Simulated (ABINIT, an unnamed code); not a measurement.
# Bi2S2O (P4/nmm): changed settings of a GW run in ABINIT

A base run on Bi2S2O (P4/nmm), then changed inputs.

Calculated with ABINIT 10.8.3; PBEsol and many-body steps on it, plane waves.

### 1. Set-up

It takes space group P4/nmm (No. 129, tetragonal). Conventional cell: a = 3.954 Å, b = 3.954 Å, c = 14.051 Å, α = 90.00°, β = 90.00°, γ = 90.00°. Bi has 5 S at 2.52 to 2.82 Å nearest. Nearest to Bi lie 4 O at 2.34 Å and 4 S at 3.12 Å. Nearest to S lie 4 Bi at 2.82 Å. Nearest to S lie 5 Bi at 2.52 to 3.12 Å. Nearest to O lie 4 Bi at 2.34 Å. Farther neighbours and most contacts between anions are not listed.

The cell and positions are those that the Materials Project relaxed with its own functionals (PBE, PBE+U or r2SCAN), kept fixed. Spin-orbit coupling is left out unless a step names it.

### 2. Screening, 4×4×1 mesh, 209 bands, screening to 114.3 eV

This step: ABINIT 10.8.3; RPA screening on PBEsol, plane waves, norm-conserving pseudopotentials.

The RPA dielectric matrix is built and inverted for each q.

run.abi reads:

```
acell 3*1.0 Angstrom
rprim 
  3.954101390000 0.000000000000 0.000000000000
  0.000000000000 3.954101390000 0.000000000000
  0.000000000000 0.000000000000 14.050579580000
ntypat 3
znucl 83 16 8
natom 10
typat 1 1 1 1 2 2 2 2 3 3
xred 
  0.000000000000 0.500000000000 0.866495830000
  0.500000000000 0.000000000000 0.133504170000
  0.500000000000 0.000000000000 0.589093140000
  0.000000000000 0.500000000000 0.410906860000
  0.500000000000 0.000000000000 0.894313410000
  0.000000000000 0.500000000000 0.105686590000
  0.000000000000 0.500000000000 0.687487520000
  0.500000000000 0.000000000000 0.312512480000
  0.000000000000 0.000000000000 0.500000000000
  0.500000000000 0.500000000000 0.500000000000
pp_dirpath "pseudos"
pseudos "Bi.upf, S.upf, O.upf"
ecut 42
ngkpt 4 4 1
nshiftk 1
shiftk 0 0 0
kptopt 1
chksymbreak 0
istwfk *1
occopt 1
irdwfk 1
optdriver 3
nband 209
ecuteps 4.2
inclvkb 2
awtr 1
symchi 1
indata_prefix "in"
outdata_prefix "out"
tmpdata_prefix "tmp"
```

On the command line:

```console
OMP_NUM_THREADS=1 mpirun -n 8 abinit run.abi > log
```

The log of the run:

```text
.Version 10.8.3 of ABINIT. v10.8.2 released Aug 2026.

 Symmetries : space group P4/n m m (#129); Bravais tP (primitive tetrag.)
[... echo of the input left out ...]
== DATASET  1 ==================================================================
-   mpi_nproc: 8, omp_nthreads: 1 (-1 if OMP is not activated)

--- !DatasetInfo
iteration_state: {dtset: 1, }
dimensions: {natom: 10, nkpt: 6, mband: 209, nsppol: 1, nspinor: 1, nspden: 1, mpw: 19392, }
cutoff_energies: {ecut:  42.0, pawecutdg:  -1.0, }
electrons: {nelect:   1.28000000E+02, charge:   0.00000000E+00, occopt:   1.00000000E+00, tsmear:   1.00000000E-02, }

 SCREENING: Calculation of the susceptibility and dielectric matrices

 Based on a program developped by R.W. Godby, V. Olevano, G. Onida, and L. Reining.
 Incorporated in ABINIT by V. Olevano, G.-M. Rignanese, and M. Torrent.
.Using double precision arithmetic ; gwpc =  8

[... cell and pseudopotentials left out ...]
--------------------------------------------------------------------------------

 ==== K-mesh for the wavefunctions ====
 Number of points in the irreducible wedge :     6
[... list of points left out ...]
 Together with 16 symmetry operations and time-reversal symmetry
 yields    16 points in the full Brillouin Zone.

 ==== Q-mesh for the screening function ====
 Number of points in the irreducible wedge :     6
[... list of points left out ...]
 Together with 16 symmetry operations and time-reversal symmetry
 yields    16 points in the full Brillouin Zone.

 setmesh: FFT mesh size selected  =    30x   30x  108
          total number of points  =        97200

 vcoul_init : cutoff-mode = AUXILIARY_FUNCTION
 q-points for optical limit:   1
     1)      0.000010    0.000020    0.000030

- screening: taking advantage of time-reversal symmetry
- Maximum band index for partially occupied states nbvw = 64
- Remaining bands to be divided among processors   nbcw = 145
- Number of bands treated by each node ~18

 Number of electrons calculated from density =  128.0000; Expected =  128.0000
 average of density, n =  0.086342
 r_s =    1.4036
 omega_plasma =   28.3444 [eV]

 calculating chi0 at frequencies [eV] :
  1    0.000000E+00    0.000000E+00
  2    0.000000E+00    2.834441E+01

--------------------------------------------------------------------------------
  q-point number  1        q = ( 0.000000, 0.000000, 0.000000) [r.l.u.]
--------------------------------------------------------------------------------
[... chi0 elements left out ...]
 For q-point:  0.000010 0.000020 0.000030
  dielectric constant =  24.7009
  dielectric constant without local fields =  26.7708

  Average fulfillment of the sum rule on Im[epsilon] for q-point    1 :     59.02  [%]
[... wings left out ...]
  q-point number  2        q = ( 0.250000, 0.000000, 0.000000) [r.l.u.]
--------------------------------------------------------------------------------
[... chi0 elements left out ...]
  Average fulfillment of the sum rule on Im[epsilon] for q-point    2 :     60.02  [%]

 [... 4 further q-points ...]
```

It took 3.7 min on 8 MPI ranks of AMD EPYC 9R45, shared host; peak memory 9.5 GiB.

Numbers from this step:

```
ε∞ with local fields, on this mesh, along the program's q direction : 24.70
the same without local fields                                       : 26.77
plasma frequency                                                    : 28.34 eV
plane waves in the screening matrix                                 : 613
```

Local fields lower ε∞ by 8 %. On a Γ-centred mesh this coarse the value itself is usually too large, while a short band sum pulls it down.

### 3. Base

The self-energy is evaluated for the states that the input lists, and the levels follow from it, in one-shot runs by the linearised quasiparticle equation.

This step: G0W0 on PBEsol, plane waves, norm-conserving pseudopotentials.

Changes to run.abi since step 2:

```diff
@@ -31,8 +31,17 @@
 irdwfk 1
-optdriver 3
+optdriver 4
 nband 209
+gwcalctyp 0
+ecutsigx 42
+symsigma 1
+nkptgw 2
+kptgw 
+  0.5000000000 0.0000000000 0.0000000000
+  0.0000000000 0.0000000000 0.0000000000
+bdgw 
+  63 66
+  63 66
 ecuteps 4.2
-inclvkb 2
-awtr 1
-symchi 1
+irdscr 1
+ppmodel 1
 indata_prefix "in"
```

The log of the run:

```text
.Version 10.8.3 of ABINIT. v10.8.2 released Aug 2026.

 Symmetries : space group P4/n m m (#129); Bravais tP (primitive tetrag.)
[... echo of the input left out ...]
== DATASET  1 ==================================================================
-   mpi_nproc: 8, omp_nthreads: 1 (-1 if OMP is not activated)

--- !DatasetInfo
iteration_state: {dtset: 1, }
dimensions: {natom: 10, nkpt: 6, mband: 209, nsppol: 1, nspinor: 1, nspden: 1, mpw: 19392, }
cutoff_energies: {ecut:  42.0, pawecutdg:  -1.0, }
electrons: {nelect:   1.28000000E+02, charge:   0.00000000E+00, occopt:   1.00000000E+00, tsmear:   1.00000000E-02, }

 SIGMA: Calculation of the GW corrections

 Based on a program developped by R.W. Godby, V. Olevano, G. Onida, and L. Reining.
 Incorporated in ABINIT by V. Olevano, G.-M. Rignanese, and M. Torrent.
.Using double precision arithmetic ; gwpc =  8

[... cell and pseudopotentials left out ...]
--------------------------------------------------------------------------------

 ==== K-mesh for the wavefunctions ====
 Number of points in the irreducible wedge :     6
[... list of points left out ...]
 Together with 16 symmetry operations and time-reversal symmetry
 yields    16 points in the full Brillouin Zone.

 ==== Q-mesh for screening function ====
 Number of points in the irreducible wedge :     6
[... list of points left out ...]
 Together with 16 symmetry operations and time-reversal symmetry
 yields    16 points in the full Brillouin Zone.

 vcoul_init : cutoff-mode = AUXILIARY_FUNCTION
 q-points for optical limit:   1
     1)      0.000010    0.000020    0.000030
 setmesh: FFT mesh size selected  =    48x   48x  160
          total number of points  =       368640

 Number of electrons calculated from density =  128.0000; Expected =  128.0000
 average of density, n =  0.086342
 r_s =    1.4036
 omega_plasma =   28.3444 [eV]

 === KS Band Gaps ===
  >>>> For spin  1
   Minimum direct gap =   0.9448 [eV], located at k-point      :   0.5000  0.0000  0.0000
   Fundamental gap    =   0.9448 [eV], Top of valence bands at :   0.5000  0.0000  0.0000
                                       Bottom of conduction at :   0.5000  0.0000  0.0000
 SIGMA fundamental parameters:
 PLASMON POLE MODEL  1
 number of plane-waves for SigmaX                19313
 number of plane-waves for SigmaC and W            613
 number of plane-waves for wavefunctions         19313
 number of bands                                   209
 number of independent spin polarizations            1
 number of spinorial components                      1
 number of k-points in IBZ                           6
 number of q-points in IBZ                           6
 number of symmetry operations                      16
 number of k-points in BZ                           16
 number of q-points in BZ                           16
 number of frequencies for dSigma/dE                 9
 frequency step for dSigma/dE [eV]                0.25
 number of omega for Sigma on real axis              0
 max omega for Sigma on real axis  [eV]           0.00
 zcut for avoiding poles [eV]                     0.10

 EPSILON^-1 parameters (SCR file):
 dimension of the eps^-1 matrix on file            613
 dimension of the eps^-1 matrix used               613
 number of plane-waves for wavefunctions         19313
 number of bands                                   209
 number of q-points in IBZ                           6
 number of frequencies                               2
 number of real frequencies                          1
 number of imag frequencies                          1

 matrix elements of self-energy operator (all in [eV])

 Perturbative Calculation

--- !SelfEnergy_ee
iteration_state: {dtset: 1, }
kpoint     : [   0.500,    0.000,    0.000, ]
spin       : 1
KS_gap     :    0.945
QP_gap     :    1.283
Delta_QP_KS:    0.338
data: !SigmaeeData |
     Band     E0 <VxcDFT>   SigX SigC(E0)      Z dSigC/dE  Sig(E)    E-E0       E
       63   6.641 -13.850 -15.211   1.535   0.787  -0.270 -13.713   0.137   6.778
       64   6.641 -13.850 -15.211   1.535   0.787  -0.270 -13.713   0.137   6.778
       65   7.586 -12.478  -9.410  -2.476   0.801  -0.249 -12.003   0.475   8.061
       66   7.586 -12.478  -9.410  -2.476   0.801  -0.249 -12.003   0.475   8.061

--- !SelfEnergy_ee
iteration_state: {dtset: 1, }
kpoint     : [   0.000,    0.000,    0.000, ]
spin       : 1
KS_gap     :    2.153
QP_gap     :    2.931
Delta_QP_KS:    0.777
data: !SigmaeeData |
     Band     E0 <VxcDFT>   SigX SigC(E0)      Z dSigC/dE  Sig(E)    E-E0       E
       63   5.889 -13.173 -16.354   2.967   0.767  -0.304 -13.337  -0.164   5.725
       64   5.889 -13.173 -16.354   2.967   0.767  -0.304 -13.337  -0.164   5.725
       65   8.043 -12.015  -8.200  -3.061   0.813  -0.230 -11.402   0.613   8.656
       66   8.788 -12.086  -8.078  -3.171   0.811  -0.234 -11.407   0.679   9.467

== END DATASET(S) ==============================================================
================================================================================

 -outvars: echo values of variables after computation  --------
           etotal      0.0000000000E+00
            nband         209
             nkpt           6
          spgroup         129
 [... the other variables as echoed above ...]

 Calculation completed.
```

Elapsed: 30 s, on 8 MPI ranks; peak memory 5.6 GiB; 3.9 min of CPU time.

Numbers from this step:

```
G0W0 gap on the points computed              : 1.283 eV
starting gap on the mesh                     : 0.9451 eV
k of the valence top                         : 0.5, 0, 0
k of the conduction bottom                   : 0.5, 0, 0
Z at the valence top                         : 0.787
Z at the conduction bottom                   : 0.801
least direct G0W0 gap on the computed points : 1.283 eV
```

The gap on the mesh goes from 0.95 eV to 1.28 eV, a correction of +0.34 eV.

### 4. Fewer bands in the self-energy

Changes to run.abi since step 3:

```diff
@@ -32,3 +32,3 @@
 optdriver 4
-nband 209
+nband 70
 gwcalctyp 0
```

The log of the run:

```text
.Version 10.8.3 of ABINIT. v10.8.2 released Aug 2026.

 Symmetries : space group P4/n m m (#129); Bravais tP (primitive tetrag.)
[... echo of the input left out ...]
== DATASET  1 ==================================================================
-   mpi_nproc: 8, omp_nthreads: 1 (-1 if OMP is not activated)

--- !DatasetInfo
iteration_state: {dtset: 1, }
dimensions: {natom: 10, nkpt: 6, mband: 70, nsppol: 1, nspinor: 1, nspden: 1, mpw: 19392, }
cutoff_energies: {ecut:  42.0, pawecutdg:  -1.0, }
electrons: {nelect:   1.28000000E+02, charge:   0.00000000E+00, occopt:   1.00000000E+00, tsmear:   1.00000000E-02, }

 SIGMA: Calculation of the GW corrections

 Based on a program developped by R.W. Godby, V. Olevano, G. Onida, and L. Reining.
 Incorporated in ABINIT by V. Olevano, G.-M. Rignanese, and M. Torrent.
.Using double precision arithmetic ; gwpc =  8

[... cell and pseudopotentials left out ...]
--------------------------------------------------------------------------------

 ==== K-mesh for the wavefunctions ====
 Number of points in the irreducible wedge :     6
[... list of points left out ...]
 Together with 16 symmetry operations and time-reversal symmetry
 yields    16 points in the full Brillouin Zone.

 ==== Q-mesh for screening function ====
 Number of points in the irreducible wedge :     6
[... list of points left out ...]
 Together with 16 symmetry operations and time-reversal symmetry
 yields    16 points in the full Brillouin Zone.

 vcoul_init : cutoff-mode = AUXILIARY_FUNCTION
 q-points for optical limit:   1
     1)      0.000010    0.000020    0.000030
 setmesh: FFT mesh size selected  =    48x   48x  160
          total number of points  =       368640

 Number of electrons calculated from density =  128.0000; Expected =  128.0000
[...]
number of omega for Sigma on real axis              0
 max omega for Sigma on real axis  [eV]           0.00
 zcut for avoiding poles [eV]                     0.10

 EPSILON^-1 parameters (SCR file):
 dimension of the eps^-1 matrix on file            613
 dimension of the eps^-1 matrix used               613
 number of plane-waves for wavefunctions         19313
 number of bands                                   209
 number of q-points in IBZ                           6
 number of frequencies                               2
 number of real frequencies                          1
 number of imag frequencies                          1

 matrix elements of self-energy operator (all in [eV])

 Perturbative Calculation

--- !SelfEnergy_ee
iteration_state: {dtset: 1, }
kpoint     : [   0.500,    0.000,    0.000, ]
spin       : 1
KS_gap     :    0.945
QP_gap     :    1.305
Delta_QP_KS:    0.360
data: !SigmaeeData |
     Band     E0 <VxcDFT>   SigX SigC(E0)      Z dSigC/dE  Sig(E)    E-E0       E
       63   6.641 -13.850 -15.211   3.695   0.825  -0.212 -11.925   1.925   8.566
       64   6.641 -13.850 -15.211   3.695   0.825  -0.212 -11.925   1.925   8.566
       65   7.586 -12.478  -9.410  -0.356   0.842  -0.187 -10.193   2.285   9.871
[...]
--- !SelfEnergy_ee
iteration_state: {dtset: 1, }
kpoint     : [   0.000,    0.000,    0.000, ]
spin       : 1
KS_gap     :    2.153
QP_gap     :    3.252
Delta_QP_KS:    1.098
data: !SigmaeeData |
     Band     E0 <VxcDFT>   SigX SigC(E0)      Z dSigC/dE  Sig(E)    E-E0       E
[...]
65   8.043 -12.015  -8.200  -0.843   0.863  -0.158  -9.450   2.566  10.609
       66   8.788 -12.086  -8.078  -0.730   0.867  -0.153  -9.243   2.843  11.631

== END DATASET(S) ==============================================================
================================================================================

 -outvars: echo values of variables after computation  --------
           etotal      0.0000000000E+00
            nband          70
             nkpt           6
          spgroup         129
 [... the other variables as echoed above ...]

 Calculation completed.
```

The job ended after 15 s (8 MPI ranks; peak memory 4.4 GiB).

Numbers from this step:

* G0W0 gap on the points computed: 1.305 eV
* starting gap on the mesh: 0.9451 eV
* k of the valence top: 0.5, 0, 0
* k of the conduction bottom: 0.5, 0, 0
* Z at the valence top: 0.825
* Z at the conduction bottom: 0.842
* least direct G0W0 gap on the computed points: 1.305 eV

(Continued in part 2 of 2.)

[Paths, hosts, dates, memory and timing lines, banners, echoed tables and standing remarks are left out of the program output.]

[Logs are printed without paths, hosts, clocks, repeated set-up lines and the standing remarks that a program may print on its own settings, such as how far it seeks lower states.]

[Runs of the session that timed out or met a known fault of the program may be left out.]

[Hosts, paths, dates, database ids (printed as entryN), source tags and the programs' standing remarks are cut or masked in the printed files.]

[G0W0 gaps are taken among the corrected bands and points alone; a level outside them can change the order at an edge.]

[Where the unnamed code stands beside ABINIT at settings called matched, ABINIT's density can come from a denser mesh and the files from another edition; pairs whose starting gaps differed by over 0.03 eV were left out, so agreement reads better than it is.]
